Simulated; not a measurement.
# GdNi: how far a computed U hangs on its recipe

Aim: a Hubbard U for Gd and Ni in GdNi from linear response, and how it converges.

Main program and level: unnamed code; functionals named at each step; plane waves, U on orthogonalised atomic orbitals unless named otherwise, collinear spin, no spin–orbit coupling.

## Step 1: The starting structure

The structure is orthorhombic, space group Cmcm (No. 63). The conventional cell has a = 3.778 Å, b = 10.365 Å, c = 4.221 Å, α = 90.00°, β = 90.00°, γ = 90.00°. Nearest to Gd lie 7 Ni at 2.90 to 2.99 Å. Ni has 2 Ni at 2.58 Å and 7 Gd at 2.90 to 2.99 Å nearest. Farther neighbours are not listed.

Structure file:

```cif
data_structure
_symmetry_space_group_name_H-M 'Cmcm'
_symmetry_Int_Tables_number 63
_cell_length_a 3.7780
_cell_length_b 10.3650
_cell_length_c 4.2210
_cell_angle_alpha 90.000
_cell_angle_beta 90.000
_cell_angle_gamma 90.000
_cell_volume 165.29
loop_
_atom_site_label
_atom_site_type_symbol
_atom_site_symmetry_multiplicity
_atom_site_Wyckoff_symbol
_atom_site_fract_x
_atom_site_fract_y
_atom_site_fract_z
_atom_site_occupancy
Gd1 Gd 4 c 0.50000 0.64000 0.25000 1
Ni1 Ni 4 c 0.50000 0.92800 0.25000 1
```

## Step 2: Choosing the state

The response depends on the magnetic state, so a state is chosen first, with a typed U.

3 starts were run under PBE with U = 6.12 eV on Gd f, ortho-atomic projectors; the lowest per atom is taken, and its run is shown. Energies are taken at zero occupation width.

input.yaml reads:

```yaml
crystal:
  lattice:
    - [1.889, -5.1825, 0.0]
    - [1.889, 5.1825, 0.0]
    - [0.0, 0.0, 4.221]
  atoms:
    - { symbol: Gd, position: [0.86, 0.14, 0.25], spin: 7.0 }
    - { symbol: Gd, position: [0.14, 0.86, 0.75], spin: 7.0 }
    - { symbol: Ni, position: [0.572, 0.428, 0.25], spin: 1.0 }
    - { symbol: Ni, position: [0.428, 0.572, 0.75], spin: 1.0 }
magnetization:
  spin_polarized: true
kpoints:
  mp_grid: { grid: [11, 11, 9] }
hamiltonian:
  xc: pbe
  hubbard:
    sites: [{ species: Gd, l: f, u_eff: 6.12 }]
    projectors: ortho-atomic
scf:
  occupations: { method: fermi_dirac, width: 0.1 }
output:
  eigenvalues: true
```

Run with:

```console
$ dft run input.yaml --threads 4 --pin off --max-ram 8192MiB --backend cpu --events-out ev --progress --plain --runs-dir out
```

Numbers of over 12 decimals in the logs are rounded to 6 here.

Output:

```text
Engine: dft, aarch64-unknown-linux-gnu
Pseudopotentials: kind: paw
Pseudopotential: Gd, paw, valence charge 18, recommended cutoff 420 eV (normal), Gd.paw
Pseudopotential: Ni, paw, valence charge 18, recommended cutoff 420 eV (normal), Ni.paw
Functional definition: PBE
  parameter kappa = 0.804
  parameter beta = 0.066725
  exchange = pbe_x(kappa = kappa, mu = beta*pi^2/3)
  correlation = pbe_c(beta = beta)
Crystal: 4 atoms, lattice volume = 82.645 Å³
Basis set: ecut = 420 eV, 1637 PW (Γ)
Bands: 53, of which v1, the nominal top of the filled ones, is band 36 counted from 1 (35 counted from 0)
Symmetry: 8 space group operations
Space group: Cmcm (ITA 63), of the structure as read, at distance tolerance 4.4e-5 Å
Magnetic group: BNS 63.457 (UNI 555), of the structure as read, at distance tolerance 4.4e-5 Å
k-points: 180 of 1089
Non-local potential: Gd, projectors of the file, l = 0: 3, l = 1: 2, l = 2: 2, l = 3: 3
Non-local potential: Ni, projectors of the file, l = 0: 3, l = 1: 2, l = 2: 3, l = 3: 1
PAW form: soft (Blöchl's): semilocal exchange-correlation on the pseudo side does not see the compensation charge
PAW one-centre angular grid: Gd, 590 points (default); XC on 64 Gauss nodes
PAW one-centre angular grid: Ni, 590 points (default); XC on 64 Gauss nodes
Initial density: superposition of atomic densities (chi_scale 0.1, normalization cell)
Starting moments: Σ|m| = 2 μB on 2 of 4 sites
Initial wavefunctions: pseudopotential atomic-orbital guess
Functional: x = pbe(κ = 0.804, μ = 0.219515), c = pbe(β = 0.066725)
[...]
Magnetization: 14.6809 μB (43.3404 up, 28.6596 down)
Absolute magnetization: 15.2424 μB (∫|ρ↑−ρ↓|, with the PAW one-centre terms)
Spin contamination: 0.0904 ħ² per cell (⟨S²⟩ above its minimum at these occupations)
Per-site moments (μB) at R_I (Å): [(7.129692, 1.195311), (7.129692, 1.195311), (-0.124917, 1.066290), (-0.124917, 1.066290)]
Free energy (F): -30345.190795 eV
Harris-Foulkes:  -30345.190795 eV  (|F-HF|=1.08e-8)
Internal energy: -30345.090534 eV  (E = F + TS)
E sigma→0 (E₀):  -30345.140664 eV
Entropy (-TS):   -0.100261 eV (-25.065 meV/atom)
Fermi energy:    14.649832 eV
--- Per-component energies (eV) ---
  E_band       = -709.294586
  E_kinetic    = 1381.134259
  E_local      = -12508.886131  (includes V_loc(G=0)·N_el)
  E_nonlocal   = 1844.992944
  E_hartree    = 5304.643669
  E_xc         = -638.589674
  E_vxc        = -727.535668  (∫ρ·V_xc dr)
  E_hubbard    = 0.182410  (on-site DFT+U / exact-exchange correction)
  E_vhub       = -42.577589  (the Hubbard potential's part of the band-sum identity)
  E_paw        = -16160.314367  (= ΣΔE_a)
  E_vpaw       = -1265.698334  (= ΣTr[D̂ρ^β])
  E_aug_tail   = 0.001011  (compensation charges beyond the density's cutoff)
  E_ewald      = -9568.254655
  E_smearing   = -0.100261  (= −TS)
  E_closure    = -0.000000  (closes the sum)
  Σ components = -30345.190795   (vs F -30345.190795, Δ=0.00e0)
--- Band table (eV; the first three rows and the last of 360) ---
  k-point 0 ↑: bands = [... 32 lower, 11.7608, 12.0949, 12.1941, 12.4799, 12.9448, 13.2663, 13.3696, 13.3978, ... 13 higher]
  k-point 1 ↑: bands = [... 32 lower, 11.7147, 12.1538, 12.3645, 12.5057, 12.8874, 13.2170, 13.3725, 13.3781, ... 13 higher]
  k-point 2 ↑: bands = [... 32 lower, 11.7013, 12.3031, 12.5836, 12.7022, 12.8186, 12.8746, 13.3286, 13.5557, ... 13 higher]
  k-point 179 ↓: bands = [... 32 lower, 17.1188, 17.1622, 17.8503, 17.9049, 17.9482, 17.9600, 18.0055, 18.0122, ... 13 higher]
Occupation matrices written to <dir>
[key lines of the parts left out:]
SCF converged after 20 iterations (11 of them in the search for the orbital order of the open f shells)
```

Wall time 88 s (4 threads of Arm Neoverse V1, shared host); peak memory 1.5 GiB.

The column dr2 measures how far the density is from self-consistency, as an energy; F and HF (Harris–Foulkes) agree once it is small.

| start | atoms | final state | energy (meV an atom) |
| --- | --- | --- | --- |
| parallel ++++ | 4 | ferromagnetic | 0.0 |
| compensated +−−+ | 4 | antiferromagnetic | 9.4 |
| compensated +−+− | 4 | antiferromagnetic | 9.4 |

Spin moment in the sphere by atom:

| atom | spin moment in the sphere (μB) |
| --- | --- |
| Gd1 | 7.13 |
| Gd2 | 7.13 |
| Ni3 | -0.12 |
| Ni4 | -0.12 |

Spin density of the compensated +−−+ start:

Spin density in the bc plane of the conventional cell at fractional x = 0.000, with atoms of Gd and Ni within 0.2 Å of it.

Ten even steps from '_' (-13 e/Å³) to '@' (11 e/Å³), each cell a mean:
```
++++++++++++++++++++++++++++++++++++++++++++++++++==++++++
++++++++++++++++++++++++++++++++++++++++++++++==--::==++++
++++++++++++++++++++++++++++++++++++++++++++++==____--++++
++++++++++++++++++++++++++++++++++++++++++++++==::::==++++
++++++++++++++++++++++++++++++++++++++++++++++++====++++++
++++++++++++++++++++++++++++++++++++++++++++++++++++++++++
++++++****++++++++++++++++++++++++++++++++++++++++++++++++
++++++%%@@##++++++++++++++++++++++++++++++++++++++++++++++
++++++%%@@##++++++++++++++++++++++++++++++++++++++++++++++
++++++****++++++++++++++++++++++++++++++++++++++++++++++++
++++++++++++++++++++++++++++++++++++++++++++++++++++++++++
```
Columns run along b (10.4 Å), rows up along c (4.2 Å), edges of the conventional cell, whose origin can differ from the input's. Atoms in or near the plane, at fractional coordinates: Gd at (0.14, 0.25), Gd at (0.86, 0.75), Ni at (0.43, 0.25), Ni at (0.57, 0.75).

## Step 3: PBE

A run without U, to see what the plain functional makes of this start.

input.yaml, the sections that differ from step 2:

```yaml
crystal:
  lattice:
    - [1.889, -5.1825, 0.0]
    - [1.889, 5.1825, 0.0]
    - [0.0, 0.0, 4.221]
  atoms:
    - { symbol: Gd, position: [0.86, 0.14, 0.25], spin: 7.8 }
    - { symbol: Gd, position: [0.14, 0.86, 0.75], spin: 7.8 }
    - { symbol: Ni, position: [0.572, 0.428, 0.25] }
    - { symbol: Ni, position: [0.428, 0.572, 0.75] }
kpoints:
  mp_grid: { grid: [12, 12, 10] }
hamiltonian:
  xc: pbe
# magnetization, scf, output: as in step 2
```

Output:

```text
Warning: where an SCF of this run starts from atoms to list the orders of its open shells, Gd (sites 0, 1, from 0) starts with 6.64 μB on its 4f shell and 0.64 μB on its 5d shell, in the place of the 7.80 μB that the deck gives it: its open shells can hold no more by Hund's first rule. To start from spheres of the given moment, type scf.initial_density.shell_occupations: []
[...]
Crystal: 4 atoms, lattice volume = 82.645 Å³
Basis set: ecut = 420 eV, 1637 PW (Γ)
Bands: 53, of which v1, the nominal top of the filled ones, is band 36 counted from 1 (35 counted from 0)
Symmetry: 8 space group operations
[...]
k-points: 258 of 1440
[...]
Starting moments: Σ|m| = 15.6 μB on 2 of 4 sites
[...]
SCF iter   1: F=—  HF=-30342.006766 eV  |F-HF|=—  |Δ(HF+E_count)|=         —  Δρ=3.59e-2 (↑1.58e-2 ↓3.59e-2)  dr2=2.82e0  dr2_m=2.45e-1  M=14.284 μB ∫|m|=14.307 μB  β_m=0.30  ethr=3.10e-3  ⟨swp⟩=5.9  Hψ=91011  notcnv=0  defer=71
[...]
SCF iter  15: F=-30345.581063 eV  HF=-30345.581063 eV  |F-HF|=1.91e-9  |Δ(HF+E_count)|=   2.92e-9  Δρ=6.17e-7 (↑6.15e-7 ↓6.17e-7)  dr2=7.42e-10  dr2_m=7.93e-11  M=14.417 μB ∫|m|=14.586 μB  ethr=7.30e-11  ⟨swp⟩=9.9  Hψ=82611  notcnv=0
SCF 1 converged in 15 iterations: F = -30345.581063 eV  dr2 = 7.42e-10
[...]
SCF converged after 15 iterations
Magnetization: 14.4170 μB (43.2085 up, 28.7915 down)
Absolute magnetization: 14.5860 μB (∫|ρ↑−ρ↓|, with the PAW one-centre terms)
[...]
Per-site moments (μB) at R_I (Å): [(6.990203, 1.195311), (6.990203, 1.195311), (-0.032818, 1.066290), (-0.032818, 1.066290)]
Free energy (F): -30345.581063 eV
[...]
Internal energy: -30345.471201 eV  (E = F + TS)
E sigma→0 (E₀):  -30345.526132 eV
Entropy (-TS):   -0.109862 eV (-27.465 meV/atom)
Fermi energy:    14.592819 eV
[...]
--- Band table (eV; the first three rows and the last of 516) ---
  k-point 0 ↑: bands = [... 32 lower, 11.7549, 12.0544, 12.1230, 12.4355, 12.8812, 13.1802, 13.2834, 13.2942, ... 13 higher]
  k-point 1 ↑: bands = [... 32 lower, 11.6988, 12.1001, 12.2792, 12.4548, 12.8282, 13.1668, 13.2699, 13.2790, ... 13 higher]
  k-point 2 ↑: bands = [... 32 lower, 11.6731, 12.2208, 12.5137, 12.5794, 12.7573, 12.8878, 13.2398, 13.4314, ... 13 higher]
  k-point 257 ↓: bands = [... 32 lower, 15.4096, 15.4096, 15.4862, 15.4862, 15.4880, 15.4880, 15.5606, 15.5606, ... 13 higher]
```

Elapsed: 62 s, on 4 threads; peak memory 1.6 GiB.

This step gave:

```yaml
magnetization: 14.42 μB
final_state: ferromagnetic
largest_moment: 6.99 μB
```

## Step 4: PBE, one cell

The cheapest recipe shifts the site in the one cell.

Edit input.yaml of step 3 so:

```diff
@@ -13,5 +13,10 @@
 kpoints:
-  mp_grid: { grid: [12, 12, 10] }
+  mp_grid: { grid: [8, 8, 7] }
 hamiltonian:
   xc: pbe
+  hubbard:
+    sites:
+      - { species: Gd, l: f, u_eff: linear-response }
+      - { species: Ni, l: d, u_eff: linear-response }
+    projectors: ortho-atomic
 scf:
```

Output:

```text
[...]
davidson cushion auto → off  (block headroom 9 ≥ Hubbard manifold empty extent 9; pin scf.eigensolver.cushion to override)
LR-U cycle 1: input U_eff = [0.000, 0.000, 0.000, 0.000] eV
Crystal: 4 atoms, lattice volume = 82.645 Å³
Basis set: ecut = 420 eV, 1637 PW (Γ)
Bands: 53, of which v1, the nominal top of the filled ones, is band 36 counted from 1 (35 counted from 0)
Symmetry: 8 space group operations
[...]
k-points: 84 of 448
[...]
Starting moments: Σ|m| = 15.6 μB on 2 of 4 sites
[...]
SCF iter   7: F=—  HF=-30345.232473 eV  |F-HF|=—  |Δ(HF+E_count)|=   1.21e-1  Δρ=1.11e-2 (↑9.67e-3 ↓1.11e-2)  dr2=1.78e-1  dr2_m=4.05e-2  M=14.454 μB ∫|m|=14.631 μB  β_m=1.00  ethr=1.93e-4  ⟨swp⟩=4.2  Hψ=38502  notcnv=0  defer=33
eigensolver tolerance schedule calibrated: the retry pair's looser diagonalisation under-reported the residual by θ = 0.22 (0.20/decade); ethr = c·dr2/N_el runs at the constant in force after the calibration composes with the one it found (an armed cap, an earlier calibration), c = 2.6e-2
SCF iter   8: F=—  HF=-30345.368627 eV  |F-HF|=—  |Δ(HF+E_count)|=   1.36e-1  Δρ=3.31e-3 (↑3.17e-3 ↓3.31e-3)  dr2=1.71e-2  dr2_m=1.87e-3  M=14.392 μB ∫|m|=14.552 μB  β_m=0.30  ethr=6.34e-5  ⟨swp⟩=3.8  Hψ=20764  notcnv=0  defer=18
[...]
SCF iter  12: F=—  HF=-30345.571409 eV  |F-HF|=—  |Δ(HF+E_count)|=   1.30e-2  Δρ=6.73e-4 (↑6.73e-4 ↓4.77e-4)  dr2=1.08e-3  dr2_m=2.14e-5  M=14.427 μB ∫|m|=14.603 μB  β_m=0.30  ethr=6.07e-6  ⟨swp⟩=3.1  Hψ=18056  notcnv=0  defer=6
[...]
spin-set hold released at iteration 12 (site moments contracting): the magnetisation degrees of freedom join the quasi-Newton model from the next iteration; the mixer history was flushed
SCF iter  13: F=—  HF=-30345.577973 eV  |F-HF|=—  |Δ(HF+E_count)|=   6.56e-3  Δρ=6.26e-4 (↑6.26e-4 ↓4.11e-4)  dr2=5.47e-4  dr2_m=2.84e-5  M=14.425 μB ∫|m|=14.602 μB  β_m=0.65  ethr=3.84e-7  ⟨swp⟩=4.3  Hψ=22926  notcnv=0  defer=2
[...]
SCF iter  26: F=-30345.584478 eV  HF=-30345.584478 eV  |F-HF|=7.28e-12  |Δ(HF+E_count)|=  7.28e-12  Δρ=1.08e-8 (↑6.43e-9 ↓1.08e-8)  dr2=1.31e-13  dr2_m=3.25e-14  M=14.424 μB ∫|m|=14.601 μB  ethr=1.94e-12 (applied; sched 1.00e-12)  ⟨swp⟩=2.0  Hψ=15799  notcnv=0
SCF 1 converged in 26 iterations: F = -30345.584478 eV  dr2 = 1.31e-13
[...]
Symmetry: 4 space group operations
k-points: 84 of 448 (time reversal used)
[...]
SCF 2 converged in 16 iterations: F = -30345.495454 eV  dr2 = 4.54e-13
[...]
SCF 3 converged in 16 iterations: F = -30345.673519 eV  dr2 = 1.22e-12
[...]
eigensolver tolerance schedule: the retry pair's looser diagonalisation over-reported the residual by 0.80 of it (diagonalisation noise at 0.82 of the residual, at the tolerance the schedule requests for it); recorded, not acted on — ethr = c·dr2/N_el stays at c = 1.0e-1
[...]
SCF 4 converged in 15 iterations: F = -30345.473031 eV  dr2 = 1.65e-12
LR-U cycle 1: largest |computed − input| of the U and V asked for = 8.0644 eV
LR-U result after 1 cycle(s), on one cell, whose images are shifted too, at d_alpha = 0.0125 eV:
  orbit [0, 1]: n₀ = 7.1226, χ₀ = -0.1649 eV⁻¹, χ = -0.1002 eV⁻¹, U = 3.855 eV (written back: yes)
[...]
Signs of the perturbation — the screened responses to the two lie 0.49 % off their mean on orbit [0, 1]; on orbit [2, 3], the minus sign is not solved: the plus sign's trace and free energy read its response alike
[...]
spin-set hold released at iteration 12 (settled: charge residual and site-moment steps within their bounds): the magnetisation degrees of freedom join the quasi-Newton model from the next iteration; the mixer history was flushed
[...]
SCF 5 converged in 20 iterations: F = -30338.504933 eV  dr2 = 1.21e-8
[...]
SCF converged after 20 iterations
Magnetization: 14.7755 μB (43.3877 up, 28.6123 down)
Absolute magnetization: 15.0719 μB (∫|ρ↑−ρ↓|, with the PAW one-centre terms)
[...]
Per-site moments (μB) at R_I (Å): [(7.121769, 1.195311), (7.121769, 1.195311), (-0.060260, 1.066290), (-0.060260, 1.066290)]
Free energy (F): -30338.504933 eV
[...]
Internal energy: -30338.412537 eV  (E = F + TS)
E sigma→0 (E₀):  -30338.458735 eV
Entropy (-TS):   -0.092397 eV (-23.099 meV/atom)
Fermi energy:    14.441501 eV
[...]
--- Band table (eV; the first three rows and the last of 168) ---
  k-point 0 ↑: bands = [... 32 lower, 10.9657, 11.0087, 11.0611, 11.2199, 11.5402, 11.9149, 11.9575, 12.0106, ... 13 higher]
  k-point 1 ↑: bands = [... 32 lower, 10.9286, 11.0455, 11.1054, 11.4538, 11.4572, 11.8914, 11.9356, 12.0560, ... 13 higher]
  k-point 2 ↑: bands = [... 32 lower, 11.0087, 11.2222, 11.2374, 11.3666, 11.5458, 11.6753, 11.9047, 12.2215, ... 13 higher]
  k-point 83 ↓: bands = [... 32 lower, 16.3690, 16.4173, 16.4402, 16.4457, 16.4799, 16.4950, 16.4971, 16.5045, ... 13 higher]
Occupation matrices written to <dir>
```

Elapsed: 3 min, on 4 threads; peak memory 1.3 GiB.

Site by site:

| site | electrons | χ₀ (1/eV) | χ (1/eV) | U (eV) |
| --- | --- | --- | --- | --- |
| Gd1 and 1 alike | 7.123 | -0.1649 | -0.1002 | 3.85 |
| Ni3 and 1 alike | 8.916 | -0.5777 | -0.1019 | 8.06 |

For Gd1 the on-site elements alone give 1/χ₀ − 1/χ = 3.92 eV, the inverses of the full matrices 3.66 eV, and the program reports 3.85 eV, after an interpolation towards a dense mesh that it makes on unshifted meshes and on single cells of several shells. The state, moments and gap printed next belong to the closing SCF at this U.

Read from the output:

* magnetization: 14.78 μB
* final state: ferromagnetic
* largest moment: 7.122 μB

U on Gd is 3.85 eV. All images of the site are shifted together here, so the value is not converged.

(Part 1 of 2 ends here.)

[Logs and program files are shortened in this print: banners, set-up blocks, solver, clock and traceback lines can be left out without a mark of their own.]

[Logs are printed without paths, hosts, clocks, repeated set-up lines and the standing remarks that a program may print on its own settings, such as how far it seeks lower states.]

[Hosts, paths, dates, database ids (printed as entryN), source tags and the programs' standing remarks are cut or masked in the printed files.]

[Where a cell is said to come from a database of computed structures, the database is the Materials Project.]
